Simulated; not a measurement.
# The self-interstitial O_i (8-fold void) in MgO (Fm-3m) at charge −2, part 2 of 2

Aim: the structure, spin and electronic states of O_i (8-fold void) in MgO (Fm-3m) with charge −2. The model is a cell of 54 host atoms with 1 O put in.

Plane-wave PAW DFT, r2SCAN; relaxation and single points of a defect supercell at fixed charge in a uniform background.

So far: Set-up; Relaxation, r2SCAN.

## 3. Single point on the relaxed structure

Level of this step: plane-wave PAW DFT, r2SCAN; single point of a charged defect supercell on the structure relaxed with r2SCAN; PAW set soft_1.

The relaxed structure is kept and the sampling changed to a 2×2×2 shifted mesh. This run also reports how far each state near the gap is spread.

The sampling is now a 2×2×2 shifted mesh.

qm2.point/input.yaml reads:

```yaml
crystal:
  checkpoint: "../qm2.relax.run"
  host: checkpoint
total_charge: -2
basis:
  ecutwfc: 500
  xc_grid: 2
hamiltonian:
  xc: r2scan
  pseudopotentials: { kind: paw, paw: { folder: soft_1 } }
kpoints:
  mp_grid: { grid: [2, 2, 2], shift: [0.5, 0.5, 0.5] }
scf:
  occupations: { method: fermi_dirac, width: 0.01 }
  max_iter: 80
output:
  forces: true
  eigenvalues: true
  charged_corrections:
    epsilon: 3.24
    static_epsilon: 10.37
    defect_position: [0.25, 0.25, 0.916667]
  eigenstates: { localisation: true }
  populations: true
  band_densities: [{ bands: [v1, v1] }, { bands: [c1, c1] }]
  write_density: true
  write_potential: true
  volumetric_format: npy
  elf: true
checkpoint:
  read: "../qm2.relax.run"
  write: "../qm2.point.run"
  compress: false
  write_wavefunctions: false
  write_every: 100000
```

Command:

```console
dft run input.yaml --threads 4 --pin off --max-ram 15073MiB --backend cpu --events-out ev --progress --plain --runs-dir out
```

Numbers of over 12 decimals in the logs are rounded to 6 here.

Output:

```text
[...]
crystal.checkpoint: the structure is that of <dir>, a `relax` run, at its step 7: its result, under r2scan at a charge of -2 e; 55 atoms read, 0 with a starting moment; crystal.structure_sha256 for this input is
[...]
Crystal: 55 atoms, lattice volume = 502.776 Å³
Basis set: ecut = 500 eV, 12675 PW (Γ), exchange–correlation on 144×144×144 points (8 copies of the dense FFT grid, shifted against one another)
Bands: 275, of which v1, the nominal top of the filled ones, is band 220 counted from 1 (219 counted from 0)
Symmetry: 1 space group operations
[...]
k-points: 4 of 8 (time reversal used)
[...]
SCF iter   6: F=-67994.218862 eV  HF=-67994.218862 eV  |F-HF|=1.09e-8  |Δ(HF+E_count)|=   1.26e-7  Δρ=3.91e-6  dr2=4.29e-8  dr2_τ=7.64e-9  ethr=2.27e-11  ⟨swp⟩=9.2  Hψ=7258  notcnv=0
SCF 1 converged in 6 iterations: F = -67994.218862 eV  dr2 = 4.29e-8
[...]
SCF converged after 6 iterations
Free energy (F): -67994.218862 eV
[...]
Internal energy: -67994.218862 eV  (E = F + TS)
E sigma→0 (E₀):  -67994.218862 eV
Fermi energy:    12.247743 eV
[...]
--- Forces (eV/Å), atoms counted from 1 ---
  atom   1  Mg     0.00706211     0.00725197    -0.01908445
  atom   2  O     -0.00450394    -0.00433690     0.01286650
  [... 3 atoms left out ...]
  atom   6  O      0.07757333     0.07595515     0.07620834
  atom   7  Mg    -0.00903858     0.01192756     0.01249188
  [... 4 atoms left out ...]
  atom  12  O     -0.00073341     0.01289120    -0.00305162
  [... 6 atoms left out ...]
  atom  19  Mg     0.01328276    -0.01118645     0.01383289
  [... 4 atoms left out ...]
  atom  24  O      0.01343053    -0.00551089    -0.00437010
  atom  25  Mg    -0.01462893    -0.01531074    -0.01390590
  [... 3 atoms left out ...]
  atom  29  Mg     0.01306926     0.01232927    -0.00935693
  [... 14 atoms left out ...]
  atom  44  O      0.02240555    -0.00651635    -0.00711042
  [... 10 atoms left out ...]
  atom  55  O     -0.04698834    -0.04462795    -0.04697974
  max |Σ_I F_I| component: 1.39e-2 eV/Å
--- Charged-cell corrections in eV (Makov–Payne, q = -2.000 e, ε = 3.240 of the electrons, 10.370 with the ions) ---
[...]
E_corr1          = +3.228629  (monopole, q²α_M/2εL)
  F Makov-Payne    = n/a  (the rows are of the electrons' constant alone; dft place-levels tells what screens the charge)
[...]
--- Band table (eV) ---
[...]
[... further k-points left out ...]
--- Löwdin populations: 55 sites ---
  site symbol       q [e]
     0     Mg      8.4380
     1      O      7.4490
  [... 3 atoms left out ...]
     5      O      7.4492
     6     Mg      8.4375
  [... 4 atoms left out ...]
    11      O      7.4489
  [... 6 atoms left out ...]
    18     Mg      8.4375
  [... 4 atoms left out ...]
    23      O      7.4489
    24     Mg      8.4372
  [... 3 atoms left out ...]
    28     Mg      8.4375
  [... 14 atoms left out ...]
    43      O      7.4304
  [... 10 atoms left out ...]
    54      O      7.4863
  spilling = 0.008862 (of n_electrons = 440.000000)
--- Band densities, each state counted as filled ---
  window                                       electrons  max residual (eV)  cut levels
  bands: [v1, v1]                               2.000000             3.3e-9           0
  bands: [c1, c1]                               2.000000             8.5e-5           0
```

Run time: 66 s. Hardware: 4 threads of Arm Neoverse V1, shared host; peak memory 3.4 GiB.

Under r2SCAN at a 2×2×2 shifted mesh the largest force component on this structure is 0.08 eV/Å.

States next to the filling edge at the first k-point, on the run's own zero (eigenstates.tsv). The participation number counts the atoms that a state is spread over, of 55; bands count from 0.

```tsv
spin	band	energy (eV)	occupation	participation	largest share on	share
both	214	8.207	2.00	11.4	O24	0.14
both	215	8.208	2.00	11.4	O2	0.15
both	216	8.378	2.00	8.6	O2	0.17
both	217	10.416	2.00	3.3	O55	0.45
both	218	10.501	2.00	3.7	O55	0.44
both	219	10.505	2.00	3.6	O55	0.44
both	220	13.908	0.00	52.0	O26	0.03
both	221	15.809	0.00	51.5	O26	0.03
both	222	16.465	0.00	41.5	O52	0.06
both	223	16.472	0.00	44.5	O34	0.05
both	224	16.472	0.00	44.5	O50	0.05
```

Under r2SCAN at the first k-point of a 2×2×2 shifted mesh, the highest filled state is spread over 4 of 55 atoms, and the lowest empty one, 3.40 eV above it, is spread over 52 of 55 atoms.

Löwdin populations of the atoms near the centre, and their excess over far atoms of the same element, which can also hold differences between inequivalent host sites (the log counts sites from 0):

```tsv
atom	distance from the centre (Å)	electrons	excess
O55	0.01	7.486	0.051
Mg7	1.82	8.437	-0.003
Mg19	1.82	8.437	-0.003
Mg29	1.83	8.437	-0.003
Mg25	1.83	8.437	-0.003
O2	2.24	7.449	0.014
O12	2.25	7.449	0.014
O6	2.25	7.449	0.014
```

Smooth density of the highest filled band in the ac plane at fractional y = 0.250, through the centre, with atoms of O within 0.45 Å of it.

Ten steps, logarithmic in the rise over the least value, from '0' (0.00 × 1e-1 Å⁻³) to '9' (9.29 × 1e-1 Å⁻³), each cell a mean:
```
0024798410000000000000000
0013599741000000000000000
0001259973000000000000000
0000036874012000000000000
0000013554112100000000000
0000001232112200000000000
0000000011001100000000000
0000000000000000000000000
0000000000000000000000000
0000000000000000000000000
0000000000000000000000000
0000000000000000000000000
0000000000000000000000000
0000000000000000000000000
0000000000000000000000000
0000000000000000000000000
0110000000000000000000000
0010000000000000000000000
0011000000000000000000000
0123210000000000000000000
0123310000000000000000000
0001100000000000000000000
0012220000000000000000000
0024664100000000000000000
```
Columns run along a (8.9 Å), rows up along c (8.9 Å). Atoms in or near the plane, at fractional coordinates: O at (0.25, 0.92).

Smooth density of the lowest empty band in the ac plane at fractional y = 0.250, through the centre, with atoms of O within 0.45 Å of it.

Ten steps, logarithmic in the rise over the least value, from '_' (0.01 × 1e-2 Å⁻³) to '@' (1.28 × 1e-2 Å⁻³), each cell a mean:
```
**++--::**%%%%++::--++############******##########
**++--::++%%@@%%==::==****######**++++++**######**
++==::..::**@@@@**::..--++********==--====++******
==--::..__::++##++::__..--==++**++====####====++++
==--====..__::----..__..========++==--**%%**--==++
----====--::----------::--====--========****======
--::--------++++====++++==--==--::--==++++++++++==
==----====++******++******++++==----==**########**
**======++****####****######**++++====**%%%%%%%%##
##++====++**######******######**++====++##%%%%%%%%
##++======**####**++==++++######**==--==++##%%%%%%
##++**##++==**####++==##**++######++==##**++##%%%%
##++++%%##==++####**==##%%**++####**==##%%**++####
**++==****====******++++##**==**##**++==****==++**
======------==++******++======********++==----====
----======++**********####****####********++++====
==----++******####****##%%%%%%%%####**######****++
==----==++**######**++**##%%%%%%##**++**########**
++========**####**++====++##%%%%##**====++**######
**======--++**####++++##**++##%%%%**==####++**####
**++::--::--**####**==##%%**++####**==##%%**++####
**++--____..==******++++**++==**####++==****==****
**++--......::==++******====++**********====++****
**==--::==++--::--++**##**************************
```
Columns run along a (8.9 Å), rows up along c (8.9 Å). Atoms in or near the plane, at fractional coordinates: O at (0.25, 0.92).

ELF in the ac plane at fractional y = 0.250, through the centre, with atoms of O within 0.45 Å of it. It is the smooth field of the valence electrons, not physical close to the nuclei.

Values, 13 rows by 16 columns, each cell a mean:
```
0.09 0.08 0.61 0.71 0.67 0.50 0.09 0.06 0.08 0.06 0.07 0.15 0.14 0.10 0.06 0.05
0.44 0.43 0.28 0.63 0.66 0.74 0.18 0.38 0.47 0.17 0.13 0.59 0.72 0.60 0.20 0.11
0.35 0.75 0.63 0.26 0.42 0.45 0.14 0.52 0.78 0.53 0.08 0.36 0.77 0.80 0.55 0.07
0.17 0.31 0.67 0.51 0.08 0.15 0.11 0.26 0.67 0.55 0.14 0.15 0.29 0.65 0.53 0.10
0.12 0.09 0.14 0.21 0.08 0.08 0.12 0.05 0.15 0.21 0.08 0.13 0.07 0.11 0.15 0.06
0.34 0.51 0.45 0.19 0.05 0.21 0.48 0.50 0.27 0.06 0.12 0.43 0.52 0.39 0.12 0.07
0.33 0.76 0.80 0.65 0.15 0.16 0.68 0.81 0.73 0.28 0.08 0.55 0.80 0.78 0.47 0.06
0.13 0.33 0.73 0.72 0.21 0.12 0.22 0.66 0.76 0.40 0.09 0.15 0.52 0.77 0.58 0.09
0.16 0.10 0.16 0.31 0.13 0.13 0.15 0.11 0.31 0.22 0.08 0.18 0.08 0.27 0.26 0.07
0.38 0.48 0.40 0.14 0.05 0.14 0.30 0.30 0.15 0.05 0.10 0.28 0.31 0.20 0.06 0.10
0.43 0.75 0.76 0.49 0.09 0.23 0.71 0.79 0.64 0.21 0.12 0.61 0.79 0.71 0.33 0.07
0.08 0.25 0.35 0.27 0.07 0.07 0.36 0.76 0.79 0.40 0.06 0.23 0.69 0.80 0.58 0.07
0.21 0.11 0.40 0.49 0.33 0.17 0.16 0.23 0.49 0.29 0.11 0.20 0.15 0.45 0.41 0.09
```
Columns run along a (8.9 Å), rows up along c (8.9 Å). Atoms in or near the plane, at fractional coordinates: O at (0.25, 0.92).

From the caveats of place-levels on the r2SCAN run of this state at a 2×2×2 shifted mesh, each cut to its opening words:

- charge −2: it parts from the run that its charge is read beside by 2 carriers, of which the mean alone is read, by its potential at epsilon 3.24, taken for that of held [...]
- charge −2: its alignment with the host at atomic sites is doubtful: the mean over the far sites moves by +0.3100 eV from their farther parts to their nearer, more than [...]

## 4. What came out

- charge: −2
- total moment: none, the run has no spin polarisation
- energy gained in the first finished relaxation of this state as set up: 9.34 eV, from the start as set up
- largest displacement from the places given at the start: 0.43 Å
- neighbours of O55: Mg 1.82, Mg 1.82, Mg 1.82, Mg 1.82, O 2.25, O 2.25, O 2.25, O 2.25 Å
- correction by place-levels, image charge and alignment (r2SCAN): 0.93 eV
- highest filled state at the first k-point: spread over 4 of 55 atoms
- lowest empty state at the first k-point: 3.40 eV above it, spread over 52 of 55 atoms

In words: At charge −2 the cell relaxes by 9.34 eV from its start (a figure that depends in part on that start) in its first finished relaxation; after the last one (r2SCAN) atoms stand up to 0.43 Å from the places given at the start; at the first k-point the highest filled state is spread over 4 of 55 atoms and the lowest empty one lies 3.40 eV above it. place-levels (r2SCAN) holds charge −2 at 0 μB (lowest) and 2 μB (2.74 eV over the lowest), and puts (−1/−2) at 4.62 eV above the valence top, with a gap of 5.68 eV. The energy fell by 9.344 eV from the randomly displaced start; against the sites as typed, O6 ends farthest off, by 0.43 Å, once the mean shift is taken out. Against a neutral run at the same places, place-levels reads the difference in charge as narrow (1.04 Å where it is widest against the cell, wide from 1.26 Å); the carrier so read can be that of either run. Limits: the images are only 8.9 Å apart; r2SCAN makes the gap too small and tends to spread out bound carriers.

[Logs are printed without paths, hosts, clocks, repeated set-up lines and the standing remarks that a program may print on its own settings, such as how far it seeks lower states.]

[Hosts, paths, dates, database ids (printed as entryN), source tags and the programs' standing remarks are cut or masked in the printed files.]

[A defect's name tells the site on which it was built; relaxed atoms can leave that site.]

[For some hosts the program warned that the k-mesh of the response run may be too coarse for force constants and the static dielectric constant; such warnings are not shown here.]
